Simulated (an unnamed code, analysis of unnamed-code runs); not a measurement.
# V_Cl (0) in a 108-atom cell of SrClF (P4/nmm)

How does the lattice of SrClF (P4/nmm) respond to V_Cl at charge 0, and which states lie at the filling edge? The model is a cell of 108 host atoms with 1 Cl taken out.

Program: the unnamed code. Level of theory: plane-wave PAW DFT, LDA; relaxation and single points of a defect supercell. Results are calculated unless marked as measured.

## (1) The starting structure

The cell holds 107 atoms: 36 Sr, 35 Cl and 36 F. Cell: a = 12.054 Å, b = 12.054 Å, c = 13.596 Å, α = 90.0°, β = 90.0°, γ = 90.0°. It derives from SrClF (space group P4/nmm). Nearest the centre at fractional (0.500, 0.333, 0.322): Sr50 at 3.00 Å, Sr37 at 3.03 Å, Sr49 at 3.03 Å, Sr72 at 3.03 Å, Sr84 at 3.03 Å, F58 at 3.15 Å, F59 at 3.15 Å, F47 at 3.15 Å.

Known beforehand: the electronic dielectric constant, (3.08, 3.08, 3.02), and the static one, (7.75, 7.75, 7.61), computed on the host (DFPT, PBEsol, on the LDA cell), and a cell off the functional's own equilibrium shifts the ionic part.

The cell's shortest repeat is 12.1 Å.

The run is spin-polarised, with the moment locked to 1 μB.

## (2) Relaxing the atoms, LDA

Random displacements of about 0.08 Å break the site symmetry at the start, so that the relaxation can reach a distorted minimum if there is one. Forces are taken at the zone centre alone. The electron count is odd, so at least one spin is unpaired; this run locks the moment at 1 μB.

Input file q0_M1.relax_smeared/input.yaml:

```yaml
crystal:
  lattice:
    - [4.01812889, 0.0, 0.0]
    - [0.0, 4.01812889, 0.0]
    - [0.0, 0.0, 6.79821378]
  atoms:
    - { symbol: Sr, position: [0.0, 0.5, 0.79805875] }
    - { symbol: Sr, position: [0.5, 0.0, 0.20194125] }
    - { symbol: Cl, position: [0.5, 0.0, 0.64389526] }
    - { symbol: Cl, position: [0.0, 0.5, 0.35610474] }
    - { symbol: F, position: [0.5, 0.5, 0.0] }
    - { symbol: F, position: [0.0, 0.0, 0.0] }
  supercell: [3, 3, 2]
  defects: [{ vacancy: 50 }]
basis:
  ecutwfc: 420
  xc_grid: 2
hamiltonian:
  xc: lda
kpoints:
  mp_grid: { grid: [1, 1, 1] }
magnetization:
  spin_polarized: true
  initial_magnetization: 1
  spin_locking: { lock_magnetization: hard }
scf:
  occupations: { method: fermi_dirac, width: 0.01 }
  max_iter: 100
output:
  forces: true
  charged_corrections: { epsilon: [3.08, 3.08, 3.02], static_epsilon: [7.75, 7.75, 7.61] }
relax:
  f_tol: 0.01
  max_steps: 80
  random_displacement: { amplitude: 0.08, seed: 7 }
checkpoint:
  write: "../q0_M1.relax_smeared.run"
  compress: false
  write_wavefunctions: true
  write_every: 100000
```

Started as:

```
> dft run input.yaml --threads 4 --pin off --max-ram 15073MiB --backend cpu --events-out ev --progress --plain --runs-dir out
```

Numbers of over 12 decimals in the logs are rounded to 6 here.

Output:

```text
[... repeated set-up lines and file paths are left out, and long positions are rounded to six places ...]
Engine: dft, aarch64-unknown-linux-gnu
Pseudopotentials: kind: paw
Pseudopotential: Sr, paw, valence charge 10, recommended cutoff 420 eV (normal), Sr.paw
Pseudopotential: Cl, paw, valence charge 7, recommended cutoff 420 eV (normal), Cl.paw
Pseudopotential: F, paw, valence charge 7, recommended cutoff 420 eV (normal), F.paw
Functional definition: SPW92
  exchange = slater_x
  correlation = pw_c
Crystal: 107 atoms, lattice volume = 1975.673 Å³
Basis set: ecut = 420 eV, 38661 PW (Γ), exchange–correlation on 162×162×192 points (8 copies of the dense FFT grid, shifted against one another)
Bands: 536, of which v1, the nominal top of the filled ones, is band 429 counted from 1 (428 counted from 0)
Symmetry: 1 space group operations
k-points: 1
Non-local potential: Sr, projectors of the file, l = 0: 3, l = 1: 2, l = 2: 2
Non-local potential: Cl, projectors of the file, l = 0: 2, l = 1: 2, l = 2: 2
Non-local potential: F, projectors of the file, l = 0: 2, l = 1: 2, l = 2: 1
PAW form: soft (Blöchl's): semilocal exchange-correlation on the pseudo side does not see the compensation charge
PAW frozen core: Sr, regenerated for the run's functional, and the local potential with it (the file was generated under x = pbe(κ = 0.804, μ = 0.219515), c = pbe(β = 0.066725))
PAW frozen core: Cl, regenerated for the run's functional, and the local potential with it (the file was generated under x = pbe(κ = 0.804, μ = 0.219515), c = pbe(β = 0.066725))
PAW frozen core: F, regenerated for the run's functional, and the local potential with it (the file was generated under x = pbe(κ = 0.804, μ = 0.219515), c = pbe(β = 0.066725))
PAW one-centre angular grid: Sr, 110 points (default); XC on 64 Gauss nodes
PAW one-centre angular grid: Cl, 110 points (default); XC on 64 Gauss nodes
PAW one-centre angular grid: F, 110 points (default); XC on 64 Gauss nodes
Initial density: superposition of atomic densities (chi_scale 0.1, normalization cell, long waves kept (reshape's long-wave potential 0.27 eV rms))
Starting moments: Σ|m| = 1 μB on 107 of 107 sites
Initial wavefunctions: pseudopotential atomic-orbital guess
Functional: x = slater, c = lda
SCF iter   1: F=—  HF=-189501.076872 eV  |F-HF|=—  |Δ(HF+E_count)|=         —  Δρ=8.27e-2 (↑8.27e-2 ↓8.23e-2)  dr2=5.41e2  dr2_m=3.13e-2  M=1.000 μB ∫|m|=1.048 μB  β_m=0.30  ethr=3.10e-3  ⟨swp⟩=8.0  Hψ=5744  notcnv=0  defer=186
preconditioner: auto → Resta (q_TF=auto, 2.374 Å⁻¹)  ε∞=3.7  [insulator: Δε(μ)=0.933 eV  Ē_g=14.227 eV  σ=0.010 eV  W_gap=1.00  n_scr=454 (ndim 8)  ℏωp=23.4 eV  f_vac=0.001  D(μ)=0.00/eV (n_scr^D=0)  ε∞_Penn≈3.7]
spin=Collinear: Resta preconditioning applied to the charge; magnetization (m = ρ↑ − ρ↓) channel mixes plain (no charge-response kernel on spin).
SCF iter   2: F=—  HF=-189388.756159 eV  |F-HF|=—  |Δ(HF+E_count)|=    1.12e2  Δρ=1.83e-2 (↑1.83e-2 ↓1.83e-2)  dr2=5.28e1  dr2_m=1.96e-2  M=1.000 μB ∫|m|=1.038 μB  β_m=0.34  ethr=3.10e-3  ⟨swp⟩=5.0  Hψ=2837  notcnv=0  defer=202
SCF iter   3: F=—  HF=-189375.321246 eV  |F-HF|=—  |Δ(HF+E_count)|=    1.34e1  Δρ=1.10e-2 (↑1.07e-2 ↓1.10e-2)  dr2=1.75e1  dr2_m=8.64e-3  M=1.000 μB ∫|m|=1.161 μB  β_m=0.59  ethr=3.10e-3  ⟨swp⟩=3.5  Hψ=2071  notcnv=0  defer=202
SCF iter   4: F=—  HF=-189368.157820 eV  |F-HF|=—  |Δ(HF+E_count)|=    7.16e0  Δρ=3.55e-3 (↑3.42e-3 ↓3.55e-3)  dr2=6.27e-1  dr2_m=6.20e-4  M=1.000 μB ∫|m|=1.152 μB  β_m=0.72  ethr=2.04e-3  ⟨swp⟩=4.5  Hψ=1767  notcnv=0  defer=202
SCF iter   5: F=—  HF=-189368.126136 eV  |F-HF|=—  |Δ(HF+E_count)|=   3.17e-2  Δρ=2.21e-3 (↑2.19e-3 ↓2.21e-3)  dr2=2.25e-1  dr2_m=2.16e-4  M=1.000 μB ∫|m|=1.027 μB  β_m=0.64  ethr=7.31e-5  ⟨swp⟩=3.0  Hψ=2040  notcnv=0  defer=204
SCF iter   6: F=—  HF=-189368.073480 eV  |F-HF|=—  |Δ(HF+E_count)|=   5.27e-2  Δρ=3.39e-4 (↑3.19e-4 ↓3.39e-4)  dr2=6.97e-3  dr2_m=5.96e-5  M=1.000 μB ∫|m|=1.019 μB  β_m=0.69  ethr=2.62e-5  ⟨swp⟩=3.5  Hψ=1675  notcnv=0  defer=204
SCF iter   7: F=—  HF=-189368.076419 eV  |F-HF|=—  |Δ(HF+E_count)|=   2.94e-3  Δρ=1.03e-4 (↑1.03e-4 ↓9.66e-5)  dr2=6.03e-4  dr2_m=5.00e-6  M=1.000 μB ∫|m|=1.016 μB  β_m=0.85  ethr=8.13e-7  ⟨swp⟩=3.5  Hψ=1608  notcnv=0  defer=204
SCF iter   8: F=—  HF=-189368.080908 eV  |F-HF|=—  |Δ(HF+E_count)|=   4.49e-3  Δρ=4.11e-5 (↑4.04e-5 ↓4.11e-5)  dr2=9.21e-5  dr2_m=1.68e-7  M=1.000 μB ∫|m|=1.015 μB  β_m=0.78  ethr=7.04e-8  ⟨swp⟩=3.0  Hψ=1761  notcnv=0  defer=204
SCF iter   9: F=—  HF=-189368.080896 eV  |F-HF|=—  |Δ(HF+E_count)|=   1.16e-5  Δρ=1.91e-5 (↑1.87e-5 ↓1.91e-5)  dr2=2.09e-5  dr2_m=3.26e-8  M=1.000 μB ∫|m|=1.015 μB  β_m=0.71  ethr=1.07e-8  ⟨swp⟩=2.0  Hψ=1760  notcnv=0  defer=204
SCF iter  10: F=-189368.080893 eV  HF=-189368.080893 eV  |F-HF|=2.15e-9  |Δ(HF+E_count)|=   3.34e-6  Δρ=3.09e-6 (↑2.90e-6 ↓3.09e-6)  dr2=1.11e-6  dr2_m=4.54e-9  M=1.000 μB ∫|m|=1.015 μB  ethr=2.92e-10  ⟨swp⟩=2.5  Hψ=3517  notcnv=0
SCF 1 converged in 10 iterations: F = -189368.080893 eV  dr2 = 1.11e-6
  greatest PAW one-centre occupation: 0.987 electrons in one spin orbital (limit 2), on the Sr atom at site 36 (counted from 0), in its partial waves of l = 0
relax step   1: F+E_penalty+E_count = -189368.08089279 eV  Δ(F+E_penalty+E_count) = +0.000e0 eV  max|allowed force component| = 8.718e-1 eV/Å  Δτ_max = 0.0000 Å  (10 SCF iters, dr2 threshold 2.50e-6 eV, accepted)
[... the SCF cycles and remarks between the steps are left out from here to the last step ...]
relax step   2: F+E_penalty+E_count = -189369.07127684 eV  Δ(F+E_penalty+E_count) = -9.904e-1 eV  max|allowed force component| = 7.744e-1 eV/Å  Δτ_max = 0.1848 Å  (7 SCF iters, dr2 threshold 4.75e-5 eV, accepted)
relax step   3: F+E_penalty+E_count = -189369.92881031 eV  Δ(F+E_penalty+E_count) = -8.575e-1 eV  max|allowed force component| = 5.967e-2 eV/Å  Δτ_max = 0.1035 Å  (6 SCF iters, dr2 threshold 3.75e-5 eV, accepted)
relax step   4: F+E_penalty+E_count = -189369.93186210 eV  Δ(F+E_penalty+E_count) = -3.052e-3 eV  max|allowed force component| = 7.259e-3 eV/Å  Δτ_max = 0.0132 Å  (6 SCF iters, dr2 threshold 2.23e-7 eV, accepted)
iter 1 solved again at ethr=2.32e-11 eV; its pass at ethr=3.10e-3 eV (dr2=1.99e-7 eV) is discarded
SCF iter   1: F=—  HF=-189369.931862 eV  |F-HF|=—  |Δ(HF+E_count)|=         —  Δρ=1.75e-6 (↑1.75e-6 ↓1.75e-6)  dr2=1.99e-7  dr2_m=6.39e-10  M=1.000 μB ∫|m|=1.016 μB  β_m=0.30  ethr=2.32e-11  ⟨swp⟩=1.0  Hψ=2978  notcnv=0  defer=206
SCF iter   2: F=—  HF=-189369.931862 eV  |F-HF|=—  |Δ(HF+E_count)|=   6.87e-9  Δρ=1.25e-6 (↑1.24e-6 ↓1.25e-6)  dr2=1.11e-7  dr2_m=3.62e-10  M=1.000 μB ∫|m|=1.016 μB  β_m=0.65  ethr=2.32e-11  ⟨swp⟩=1.5  Hψ=867  notcnv=0  defer=206
SCF iter   3: F=-189369.931862 eV  HF=-189369.931862 eV  |F-HF|=4.54e-9  |Δ(HF+E_count)|=   4.13e-9  Δρ=3.99e-7 (↑3.96e-7 ↓3.99e-7)  dr2=9.71e-9  dr2_m=8.46e-12  M=1.000 μB ∫|m|=1.016 μB  ethr=1.17e-11  ⟨swp⟩=3.5  Hψ=2662  notcnv=0
SCF 5 converged in 3 iterations: F = -189369.931862 eV  dr2 = 9.71e-9
relax step   5: F+E_penalty+E_count = -189369.93186213 eV  Δ(F+E_penalty+E_count) = -3.318e-8 eV  max|allowed force component| = 7.125e-3 eV/Å  Δτ_max = 0.0000 Å  (3 SCF iters, accepted)
NSCF: frozen V_eff on 1 k-points
the band table was solved once a step of the walk had ended and its energy, with any forces and stress, was formed, with the checks that follow a solve (4688 applications of the Hamiltonian). They found nothing against the state; [...]
SCF converged after 3 iterations
Magnetization: 1.0000 μB (429.0000 up, 428.0000 down)
Absolute magnetization: 1.0153 μB (∫|ρ↑−ρ↓|, with the PAW one-centre terms)
Spin contamination: 0.0006 ħ² per cell (⟨S²⟩ above its minimum at these occupations)
Per-site moments (μB) at R_I (Å): [(0.000210465, 1.003654), (0.000622646, 1.003036), (0.000220359, 1.238395), [... 104 left out ...]
Free energy (F): -189369.931862 eV
Harris-Foulkes:  -189369.931862 eV  (|F-HF|=4.54e-9)
Internal energy: -189369.931862 eV  (E = F + TS)
E sigma→0 (E₀):  -189369.931862 eV
Fermi energy:    10.000236 (↑ 10.105777, ↓ 7.704026) eV
--- Per-component energies (eV) ---
  E_band       = -4006.169665
  E_kinetic    = 21979.861844
  E_local      = -54314.264973  (includes V_loc(G=0)·N_el)
  E_nonlocal   = 11211.432458
  E_hartree    = 17424.233875
  E_xc         = -12767.953186
  E_vxc        = -13810.585225  (∫ρ·V_xc dr)
  E_paw        = -122136.486856  (= ΣΔE_a)
  E_vpaw       = -3921.158559  (= ΣTr[D̂ρ^β])
  E_aug_tail   = 0.076749  (compensation charges beyond the density's cutoff)
  E_ewald      = -50788.164921
  E_core_change = 21.333148  (= ΣΔE_core)
  E_smearing   = -0.000000  (= −TS)
  E_closure    = -0.000000  (closes the sum)
  Σ components = -189369.931862   (vs F -189369.931862, Δ=0.00e0)
--- Forces (eV/Å), atoms counted from 1 ---
  atom   1  Sr     0.00073005     0.00095316    -0.00145071
  atom   2  Sr     0.00029684     0.00041830     0.00563977
  [... 34 atoms left out ...]
  atom  37  Sr     0.00230461     0.00236831    -0.00379445
  [... 9 atoms left out ...]
  atom  47  F     -0.00034416    -0.00276430     0.00308942
  [... 1 atom left out ...]
  atom  49  Sr     0.00257120    -0.00233609    -0.00458598
  atom  50  Sr    -0.00029008     0.00063484     0.00089019
  [... 7 atoms left out ...]
  atom  58  F      0.00017334     0.00281674     0.00359600
  atom  59  F     -0.00331461     0.00031513     0.00337282
  [... 12 atoms left out ...]
  atom  72  Sr    -0.00306727     0.00215554    -0.00441632
  [... 2 atoms left out ...]
  atom  75  Cl    -0.00018460    -0.00058872    -0.00189842
  [... 8 atoms left out ...]
  atom  84  Sr    -0.00255574    -0.00164812    -0.00357572
  [... 10 atoms left out ...]
  atom  95  F      0.00301269     0.00000487     0.00370195
  [... 12 atoms left out ...]
  max |Σ_I F_I| component: 2.65e-6 eV/Å
--- Band table (eV) ---
  k-point 0 ↑: bands = ["-26.4804", "-26.4757", "-26.4469", "-26.4466", [... 528 left out ...] "13.9983", "14.0036", "14.0115", "14.0175"]
  k-point 0 ↓: bands = ["-26.4795", "-26.4736", "-26.4467", "-26.4462", [... 528 left out ...] "14.0011", "14.0076", "14.0222", "14.0287"]
--- Relaxed structure (5 steps of the walk, 5 accepted, 0 SCFs on fresh bases) ---
  F+E_penalty+E_count = -189369.93186213 eV   max|allowed force component| = 7.125e-3 eV/Å
  atoms:
    - { symbol: Sr, position: [0.000366, 0.166419, 0.399040] }
    - { symbol: Sr, position: [0.167088, -0.000267, 0.100967] }
    [... 34 atoms left out ...]
    - { symbol: Sr, position: [0.333455, 0.166089, 0.398530] }
    [... 9 atoms left out ...]
    - { symbol: F, position: [0.500375, 0.167013, 0.498446] }
    [... 1 atom left out ...]
    - { symbol: Sr, position: [0.333435, 0.499940, 0.398536] }
    - { symbol: Sr, position: [0.500383, 0.333044, 0.102318] }
    [... 7 atoms left out ...]
    - { symbol: F, position: [0.500366, 0.499002, 0.498418] }
    - { symbol: F, position: [0.334387, 0.333011, 0.498426] }
    [... 12 atoms left out ...]
    - { symbol: Sr, position: [0.667294, 0.166084, 0.398546] }
    [... 2 atoms left out ...]
    - { symbol: Cl, position: [0.665745, 0.167715, 0.179203] }
    [... 8 atoms left out ...]
    - { symbol: Sr, position: [0.667292, 0.499930, 0.398517] }
    [... 10 atoms left out ...]
    - { symbol: F, position: [0.666355, 0.333016, 0.498415] }
    [... 12 atoms left out ...]
```

Wall time 4.7 min (4 threads of Arm Neoverse V1, shared host); peak memory 5.4 GiB.

Relaxation path:

```tsv
step	energy less that of the first step (eV)	largest force component (eV/Å)
1	0.0000	0.8718
2	-0.9904	0.7744
3	-1.8479	0.0597
4	-1.8510	0.0073
5	-1.8510	0.0071
```

The atoms that moved most (Å, from the sites as typed, ahead of the random displacement, the mean shift of all atoms taken out):

```tsv
atom	dx	dy	dz	length
Cl75	-0.016	0.016	0.015	0.027
Cl40	0.016	0.016	0.015	0.027
Cl87	-0.016	-0.016	0.015	0.027
Cl51	0.016	-0.016	0.015	0.027
F95	-0.008	0.000	-0.022	0.023
F58	0.000	-0.008	-0.022	0.023
F59	0.008	0.000	-0.022	0.023
F47	0.000	0.008	-0.021	0.023
```

The largest force component ends at 0.0071 eV/Å, within the tolerance of 0.01 eV/Å. The energy fell by 1.85 eV, counted from the randomly displaced start.

Neighbours of the ideal centre at the end:

```tsv
atom	distance (Å)
Sr50	2.986
Sr49	3.025
Sr37	3.030
Sr84	3.030
Sr72	3.036
F59	3.121
F58	3.122
F95	3.127
F47	3.127
```

(Continued in part 2 of 2.)

[Logs are printed without paths, hosts, clocks, repeated set-up lines and the standing remarks that a program may print on its own settings, such as how far it seeks lower states.]

[Hosts, paths, dates, database ids (printed as entryN), source tags and the programs' standing remarks are cut or masked in the printed files.]

[A defect's name tells the site on which it was built; relaxed atoms can leave that site.]

[For some hosts the program warned that the k-mesh of the response run may be too coarse for force constants and the static dielectric constant; such warnings are not shown here.]
